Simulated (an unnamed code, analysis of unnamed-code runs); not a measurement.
# Charge-transition level of substitutional P in diamond (r2SCAN), part 2 of 2

Subject: substitutional P in diamond. Wanted: its charge-transition level, in one set-up (r2SCAN, 64-site cell, r2SCAN lattice, 500 eV, k: the single point 1/4 1/4 1/4 then 2x2x2 shifted 0.5 0.5 0.5). The model is a cell of 64 host atoms with 1 C taken out and 1 P put in. The level is the Fermi energy at which two charge states have equal formation energy, after a correction for the images of the charge. A meta-GGA costs about twice a GGA and mends lattice constants and part of the gap.

unnamed code; r2SCAN, 64-site cell, r2SCAN lattice, 500 eV, k: the single point 1/4 1/4 1/4 then 2x2x2 shifted 0.5 0.5 0.5.

So far: Set-up; Relaxation, charge +1.

## 3. Single point, charge +1

The relaxed structure is kept, and the final numbers are taken at the final level and k-points.

This step: plane-wave PAW DFT, r2SCAN; single point of a defect supercell.

Contents of point0/input.yaml:

```yaml
crystal:
  lattice:
    - [7.12053983, 0.0, 0.0]
    - [0.0, 7.12053983, 0.0]
    - [0.0, 0.0, 7.12053983]
  atoms:
    - { symbol: C, position: [-0.000924328, -0.002685138, 0.250301298] }
    - { symbol: C, position: [-0.000920063, 0.248983358, -0.001347291] }
[... 1 atom line left out ...]
    - { symbol: C, position: [0.238746023, 0.236982538, 0.238348828] }
    - { symbol: C, position: [0.122106179, 0.120345819, 0.375192933] }
    - { symbol: C, position: [0.122119889, 0.37384295, 0.121707144] }
    - { symbol: C, position: [0.375612274, 0.120349131, 0.121693081] }
    - { symbol: P, position: [0.376049023, 0.374241075, 0.375560322] }
[... 5 atom lines left out ...]
    - { symbol: C, position: [0.122213966, 0.374803629, 0.629697444] }
[... 6 atom lines left out ...]
    - { symbol: C, position: [0.122219015, 0.628358954, 0.376161056] }
[... 1 atom line left out ...]
    - { symbol: C, position: [0.376582716, 0.628371026, 0.121787197] }
[... 3 atom lines left out ...]
    - { symbol: C, position: [0.239162001, 0.511160924, 0.512501109] }
[... 3 atom lines left out ...]
    - { symbol: C, position: [0.376049046, 0.628401432, 0.629748355] }
[... 10 atom lines left out ...]
    - { symbol: C, position: [0.512926735, 0.237394126, 0.512531586] }
[... 6 atom lines left out ...]
    - { symbol: C, position: [0.512936264, 0.511184332, 0.238711993] }
[... 14 atom lines left out ...]
    - { symbol: C, position: [0.876183174, 0.874427776, 0.875765562] }
  host:
    repeats: [2, 2, 2]
    atoms:
      - { symbol: C, position: [0.0, 0.0, 0.5] }
      - { symbol: C, position: [0.0, 0.5, 0.0] }
      # ... 6 more atoms of the perfect host
total_charge: 1
basis:
  ecutwfc: 500
  xc_grid: 2
hamiltonian:
  xc: r2scan
kpoints:
  mp_grid: { grid: [2, 2, 2], shift: [0.5, 0.5, 0.5] }
scf:
  occupations: { method: fermi_dirac, width: 0.01 }
  max_iter: 120
output:
  forces: true
  charged_corrections:
    epsilon: 5.88
    static_epsilon: 5.88
    defect_position: [0.375, 0.375, 0.375]
  eigenvalues: true
checkpoint:
  read: "../relax0.run"
  write: "../point0.run"
  compress: false
  write_wavefunctions: true
  write_every: 100000
```

Started as:

```
dft run input.yaml --threads 2 --pin off --max-ram 3768MiB --backend cpu --events-out ev --progress --plain --runs-dir out
```

Numbers of over 12 decimals in the logs are rounded to 6 here.

Output:

```text
[...]
Crystal: 64 atoms, lattice volume = 361.026 Å³
Basis set: ecut = 500 eV, 9093 PW (Γ), exchange–correlation on 108×108×108 points (8 copies of the dense FFT grid, shifted against one another)
Bands: 192, of which v1, the nominal top of the filled ones, is band 128 counted from 1 (127 counted from 0)
Symmetry: 1 space group operations
[...]
k-points: 4 of 8 (time reversal used)
[...]
SCF iter   5: F=-16618.236805 eV  HF=-16618.236805 eV  |F-HF|=7.27e-9  |Δ(HF+E_count)|=   2.50e-6  Δρ=3.93e-6  dr2=3.78e-8  dr2_τ=9.48e-9  ethr=3.91e-11  ⟨swp⟩=8.2  Hψ=3596  notcnv=0
SCF 1 converged in 5 iterations: F = -16618.236805 eV  dr2 = 3.78e-8
[...]
SCF converged after 5 iterations
Free energy (F): -16618.236805 eV
[...]
Internal energy: -16618.236805 eV  (E = F + TS)
E sigma→0 (E₀):  -16618.236805 eV
Fermi energy:    15.718111 eV
[...]
--- Forces (eV/Å), atoms counted from 1 ---
  atom   1  C      0.05437312     0.05308544     0.10424272
  atom   2  C      0.05312827     0.10091394     0.05365225
  [... 1 atom left out ...]
  atom   4  C      0.12606269     0.12218335     0.11874215
  atom   5  C     -0.06377859    -0.06483379    -0.03387376
  atom   6  C     -0.06565842    -0.03226842    -0.06686828
  [... 1 atom left out ...]
  atom   8  P     -0.07322094    -0.05995639    -0.05455238
  [... 5 atoms left out ...]
  atom  14  C     -0.04800757    -0.06906612    -0.06346003
  [... 6 atoms left out ...]
  atom  21  C     -0.04882343    -0.06327099    -0.07356607
  [... 1 atom left out ...]
  atom  23  C     -0.07352960    -0.06294436    -0.04906553
  [... 3 atoms left out ...]
  atom  27  C      0.01545512     0.06359511     0.06443296
  [... 14 atoms left out ...]
  atom  42  C      0.06733845     0.01279243     0.05847632
  [... 6 atoms left out ...]
  atom  49  C      0.06981436     0.06405081     0.01534868
  [... 15 atoms left out ...]
  max |Σ_I F_I| component: 3.48e-3 eV/Å
--- Charged-cell corrections in eV (Makov–Payne, q = +1.000 e, ε = 5.880) ---
[...]
E_corr1          = +0.487906  (monopole, q²α_M/2εL)
[...]
--- Band table (eV) ---
[...]
[... further k-points left out ...]
```

It took 24 s on 2 threads of Intel Xeon Platinum 8488C (Sapphire Rapids), shared host; peak memory 1.4 GiB; 49 s of CPU time.

Reading the cycles: dr2 is the Hartree energy of the density residual (eV), the measure of convergence; HF is the Harris–Foulkes estimate of the energy, which meets the free energy F at convergence.

Numbers from this step:

```
free energy : -16618.2368 eV
```

The series, run alike:

```csv
run,outcome,energy less the first (eV),moment (μB),time
"single point, charge +1",converged,0.0000,0.00,24 s
"single point, charge 0",converged,18.3019,1.00,74 s
```

## 4. Charge-transition levels

A charged cell feels its images and has its own zero of potential; this step corrects both and places the level between the host's band edges.

This step: place-levels on r2SCAN runs: charge-transition levels with image-charge correction and potential alignment at the atomic sites.

Contents of levels.yaml:

```yaml
host:
  run: host.point.run
states: [point0.run, point1.run]
geometry_from:
  point0.run: relax0.run
  point1.run: relax1.run
  host.point.run: host.relax.run
```

Started as:

```
dft place-levels levels.yaml -- --threads 2 --pin off --max-ram 3768MiB
```

Output:

```text
(+1/0) 4.131 eV above the valence edge, 0.180 eV under the conduction edge
  edges by r2scan, gap 4.310 eV; the host is sampled to repeats of 20.14 Å
  the defect's cells are sampled to repeats of 20.14 Å, like sampling
  charge +1: -16617.5033 eV with its correction of +0.733 eV, at epsilon 5.88, aligned at sites: +0.2456 eV, mean over 35 atomic sites at or beyond 3.56 Å from the host's site at [0.3751, 0.3751, 0.3751] by the defect at [0.3750, 0.3750, 0.3750], with [...]
  charge 0: +0.000 eV for its dipole among its images, +0.000 omitted
  of states[0] (point0.run): how wide its charge is, is not read beside other atoms or cores, and a band state would take no correction. [...]
  of states[1] (point1.run): stability_check_not_made
```

The job ended after 0.13 s (2 threads).

This step gave:

| Quantity | Value |
| --- | --- |
| gap | 4.310 eV |

## 5. What came out

```yaml
static_dielectric_constant_used: 5.9
band_gap_of_the_host: 4.31 eV
plus_1_over_0_level_below_the_conduction_band_bottom: 0.18 eV
time_of_the_whole_chain: 5.4 min on 2 threads
```

(+1/0) level below the conduction-band bottom: computed 0.18 eV, measured 0.6 eV and 0.62 eV; 0.42 eV shallower than the nearest measurement. The level is counted in a gap of 4.31 eV, and the correction is screened by a dielectric constant of 5.9 from a linear-response run on the host (PBEsol). The bound state has a long tail, so in cells of 64 to 216 sites the impurity band still disperses by tenths of an eV and the level moves with cell and k-points. Levels hang on the band edges, which semilocal functionals place too close together. Limits: the periodic copies of the defect are only 7.1 Å apart.

[Logs are printed without paths, hosts, clocks, repeated set-up lines and the standing remarks that a program may print on its own settings, such as how far it seeks lower states.]

[Hosts, paths, dates, database ids (printed as entryN), source tags and the programs' standing remarks are cut or masked in the printed files.]

[For some hosts the program warned that the k-mesh of the response run may be too coarse for force constants and the static dielectric constant; such warnings are not shown here.]
